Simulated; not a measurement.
### Structural relaxation of a frame of liquid 1,3,5-triphenylbenzene from 473 K (168 atoms)

The cell holds 168 atoms: 96 C and 72 H. Its edges and angles: a = 12.548 Å, b = 12.548 Å, c = 12.548 Å, α = 90.0°, β = 90.0°, γ = 90.0°. 4 1,3,5-triphenylbenzene placed at random, at 1.03 g/cm^3; overlaps pushed apart, then 10 ps at 573 K with MMFF94 bonds, angles, torsions, charges and radii (Halgren, J. Comput. Chem. 17, 490 (1996)) in harmonic and 12-6 forms. Snapshot after 20 ps at 473 K and fixed volume.; then relaxed.

```yaml
method: Kohn-Sham DFT, r2SCAN+D4, PAW (set soft_2), plane waves
program: unnamed code
settings_of_one_run: cutoff 500 eV, 1×1×1 k-mesh, fixed occupations, threads 4, repeats 1×1×1
cost: 3 runs, 6.7 min in all on 4 threads of AMD EPYC 9R45, shared host (the runs of this entry)
notes: One k-point samples the zone, so gaps and level spacings can miss the band edges. The program’s warnings: xc potential rough in thin density. Between filled and empty levels lie 3.57 eV (at Γ alone); a semilocal functional tends to put such gaps too low. In a disordered cell it changes from sample to sample and from frame to frame.
energy_change_in_the_relaxation: -61.5 meV/atom
r_m_s_displacement: 0.988 Å
largest_displacement: 2.221 Å
free_energy_per_atom: -150.6658 eV/atom
pressure: -0.322 GPa
r_m_s_force_component: 0.0043 eV/Å
spacing_of_highest_filled_and_lowest_empty_level: 3.571 eV
wall_time_of_the_3_dft_runs: 6.7 min
```

Relaxation lowers the energy by 61.5 meV/atom and moves atoms by 0.99 Å r.m.s.; the r.m.s. force component goes from 1.2 to 0.0043 eV/Å, the pressure goes from -0.12 to -0.32 GPa, and the gap from 3.52 to 3.57 eV. By the final cutoffs no bond was broken or made. First to last step the energy falls by 10.333 eV; the largest move, 2.22 Å, is that of H80.

[Logs are printed without paths, hosts, clocks, repeated set-up lines and the standing remarks that a program may print on its own settings, such as how far it seeks lower states.]

[Hosts, paths, dates, database ids (printed as entryN), source tags and the programs' standing remarks are cut or masked in the printed files.]

[The MMFF94 radii named for the starting cell were scaled by 0.96; in molecules described by MMFF94, hydrogen bound to N, O or S took a small fixed 12-6 site in their place.]
